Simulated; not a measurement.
# What TiPd (Pm-3m) distorts into, part 3 of 3

Which phase does TiPd (Pm-3m) fall into along its unstable mode, and how much energy does it gain?

DFT PBEsol, scalar-relativistic, plane waves, PAW; PAW set soft_1.

So far. Step 5 (Energy along the mode, all amplitudes (two of the runs …): The lowest of the steps tried is at 0.14 Å, 9.09 meV/atom below the parent; the bottom of the well need not coincide with a step. Step 7 (The new phase in its own primitive cell): The largest force component left is 0.84 meV/Å and the pressure is 0.004 GPa, within the tolerances set. The cell now holds 15.08 Å³/atom. The relaxed cell has a, b, c = 4.535, 2.751, 4.837 Å (conventional setting).

### 8. Modes of the new phase, k-mesh 10×16×10

A relaxed structure may still be a saddle point, so its zone-centre modes are computed. No field response is asked, since the mesh shows no gap.

File input.yaml:

```yaml
crystal:
  lattice:
    - [4.5345413995, 0.0, 0.0]
    - [0.0, 2.7510322489, 0.0]
    - [0.0, 0.0, 4.8367794407]
  atoms:
    - { symbol: Ti, position: [0.25, 0.5, 0.7987773872] }
    - { symbol: Ti, position: [0.75, 0.5, 0.2012226128] }
    - { symbol: Pd, position: [0.25, 0.0, 0.3134159067] }
    - { symbol: Pd, position: [0.75, 0.0, 0.6865840933] }
kpoints:
  mp_grid: { grid: [10, 16, 10] }
hamiltonian:
  xc: pbesol
  pseudopotentials: { kind: paw, paw: { folder: soft_1 }, xc_functional: pbe }
scf:
  occupations: { method: methfessel_paxton, width: 0.2 }
output:
  eigenvalues: true
phonons:
  method: dfpt
```

Launch:

```bash
> dft run input.yaml --threads 4 --pin off --max-ram 10240MiB --backend cpu --events-out ev --progress --plain --runs-dir out
```

Numbers of over 12 decimals in the logs are rounded to 6 here.

The program printed:

```text
zone centre: on kpoints.mp_grid the ground state, and the responses unless they are solved on pairs of k-points, stand on 324 of the mesh's 1600 k-points, reduced under 4 symmetry operations, with k and −k counted as one. Each operation leaves every solved displacement unchanged or reverses it
[...]
Crystal: 4 atoms, lattice volume = 60.337 Å³
Basis set: ecut = 420 eV, 1179 PW (Γ), exchange–correlation on 64×40×72 points (8 copies of the dense FFT grid, shifted against one another)
Bands: 36, of which v1, the nominal top of the filled ones, is band 30 counted from 1 (29 counted from 0)
Symmetry: 8 space group operations
k-points: 324 of 1600 (irreducible under 4 space group operations, time reversal used)
[...]
SCF iter   1: F=—  HF=-18798.928948 eV  |F-HF|=—  |Δ(HF+E_count)|=         —  Δρ=7.10e-1  dr2=5.57e2  ethr=3.10e-3  ⟨swp⟩=3.9  Hψ=34711  notcnv=0
[...]
SCF iter  13: F=-18763.499036 eV  HF=-18763.499036 eV  |F-HF|=3.64e-12  |Δ(HF+E_count)|=  3.64e-12  S|Δr|=    0.00e0  Δρ=6.07e-8  dr2=2.96e-12  ethr=1.00e-12  ⟨swp⟩=6.3  Hψ=48330  notcnv=0
the search or the solves at the SCF's close seem to have found levels that the self-consistency loop had missed (the run counts 1). By its estimate they hold under 1e-12 electrons; where the run keeps them, the occupations were computed again with them
SCF 1 converged in 13 iterations: F = -18763.499036 eV  dr2 = 2.96e-12
[...]
DFPT response loops at Γ: preconditioner auto → Kerker (q_TF=auto, 2.726 Å⁻¹) (partly filled bands, converged f_vac=0.000); β = 1.00, the filter's whole step (`scf.mixing.beta` (0.50) is not read by the response loops under this deck's `scf.mixing.preconditioner`; to damp them name `kerker` or `kerker_dos`, under which they read `scf.mixing.beta`, and type it under 1.00, their step now; both keys bind the ground state too); Broyden in place of MSR1
SCF converged after 13 iterations
[...]
Free energy (F): -18763.499036 eV
[...]
Internal energy: -18763.502395 eV  (E = F + TS)
E sigma→0 (E₀):  -18763.499875 eV
Entropy (-TS):   0.003359 eV (0.840 meV/atom)
Fermi energy:    17.804228 eV
[...]
--- Band table (eV; the first three rows and the last of 324) ---
  k-point 0: bands = [... 26 lower, 15.4064, 15.9496, 17.0865, 17.5374, 17.7253, 18.0861, 18.2959, 19.7527, ... 2 higher]
  k-point 1: bands = [... 26 lower, 15.4016, 15.8333, 17.0343, 17.5088, 17.7064, 18.0182, 18.2617, 19.9872, ... 2 higher]
  k-point 2: bands = [... 26 lower, 15.4358, 15.5212, 16.9295, 17.4482, 17.6489, 17.9013, 18.1941, 19.8925, ... 2 higher]
  k-point 323: bands = [... 26 lower, 17.8518, 17.8518, 18.7226, 18.7226, 18.9227, 18.9227, 19.1490, 19.1490, ... 2 higher]
--- Phonons (Γ-DFPT): 6 representative perturbations + reference, on 324 of 1600 k-points (Σ response iterations 21) ---
  k mesh reduced under 4 symmetry operations, with k and −k counted as one. Each operation leaves every solved displacement unchanged or reverses it
  ASR residual: 1.298e-5 → 0.000e0 eV/Å²; symmetrization residual: 5.200e-6 eV/Å²
  ASR residual per site (eV/Å²): 1.25e-5 1.25e-5 1.30e-5 1.30e-5
  Γ frequencies (cm⁻¹): 0.00 0.00 0.00 77.11 87.07 104.68 135.15 159.57 184.46 193.11 230.75 248.53
  non-analytic LO–TO correction: not included (Born effective charges unavailable; polar crystals: no LO–TO splitting at Γ)
```

Elapsed: 2.4 min, on 4 threads of Arm Neoverse V1, shared host; peak memory 2.4 GiB.

Numbers from this step:

| Property | Result |
| --- | --- |
| sum-rule residual before enforcement | 1.30e-5 eV/Å² |
| point group | mmm |
| highest optical mode at the zone centre (no LO-TO term) | 248.5 cm⁻¹ |
| lowest optical zone-centre mode | 77.11 cm⁻¹ |

Patterns of degenerate modes are one choice out of their space. The modes at Γ (shares of kinetic energy by element, %):

```
mode  frequency (cm⁻¹)  symmetry  Ti %  Pd %
   1               0.0  acoustic    31    69
   2               0.0  acoustic    31    69
   3               0.0  acoustic    31    69
   4              77.1       B3g    60    40
   5              87.1       B2g    25    75
   6             104.7       B3g    40    60
   7             135.2        Ag    14    86
   8             159.6       B2u    69    31
   9             184.5       B1u    69    31
  10             193.1       B3u    69    31
  11             230.8        Ag    86    14
  12             248.5       B2g    75    25
```

Displacements in mode 4 (77.1 cm⁻¹), the largest set to 1:
```
Ti1  0.00  1.00  0.00
Ti2  0.00 -1.00  0.00
Pd3  0.00 -0.55  0.00
Pd4  0.00  0.55  0.00
```

Displacements in mode 10 (193.1 cm⁻¹), the largest set to 1:
```
Ti1  1.00  0.00  0.00
Ti2  1.00  0.00  0.00
Pd3 -0.45  0.00  0.00
Pd4 -0.45  0.00  0.00
```

Before it was imposed, the acoustic sum rule was missed by 1.3e-5 eV/Å². Small misses are needed for a sound result but don't prove that mesh and cutoff are converged. The lowest optical mode is real, 77.1 cm⁻¹.

### 9. Results

| Item | Value |
| --- | --- |
| unstable mode of the parent | q = (0, -0.5, -0.5), 85i cm⁻¹ |
| depth at the lowest point sampled | 9.09 meV/atom |
| largest atomic shift at that point | 0.14 Å |
| space group reached (within 0.01 Å) | Pmma |
| energy gained over the parent (first relaxation, on the mesh of the frozen mode) | 91.2 meV/atom |
| volume per atom, phase reached | 15.1 Å³ |
| lowest optical zone-centre mode, phase reached | 77.1 cm⁻¹ |
| highest optical mode at the zone centre (no LO-TO term), phase reached | 249 cm⁻¹ |

What this shows: Along this mode the structure falls into Pmma, 91.2 meV/atom below the parent. At the parent's cell the well is 9.089 meV/atom deep on the steps tried, with its lowest point at a shift of 0.14 Å. Relaxing atoms and cell changes the gain by +82.09 meV/atom against the lowest step (energies at zero smearing). Most of the total comes from this relaxation. The new phase has no imaginary mode at the zone centre of its cell; other wavevectors were not checked. Of the 4 patterns followed to their end from this parent, this one reaches the lowest energy. Each path keeps the symmetry of its pattern, so a lower phase may lie along a pattern not tried. With no gap, or one that is small against the smearing, the frequencies hang on the k mesh and the smearing, most of all near Kohn anomalies. The PAW files were made for PBE and serve the other functionals too. A phonon run warned that its eigensolver left some bands unconverged in a pass.

[Logs are printed without paths, hosts, clocks, repeated set-up lines and the standing remarks that a program may print on its own settings, such as how far it seeks lower states.]

[Hosts, paths, dates, database ids (printed as entryN), source tags and the programs' standing remarks are cut or masked in the printed files.]
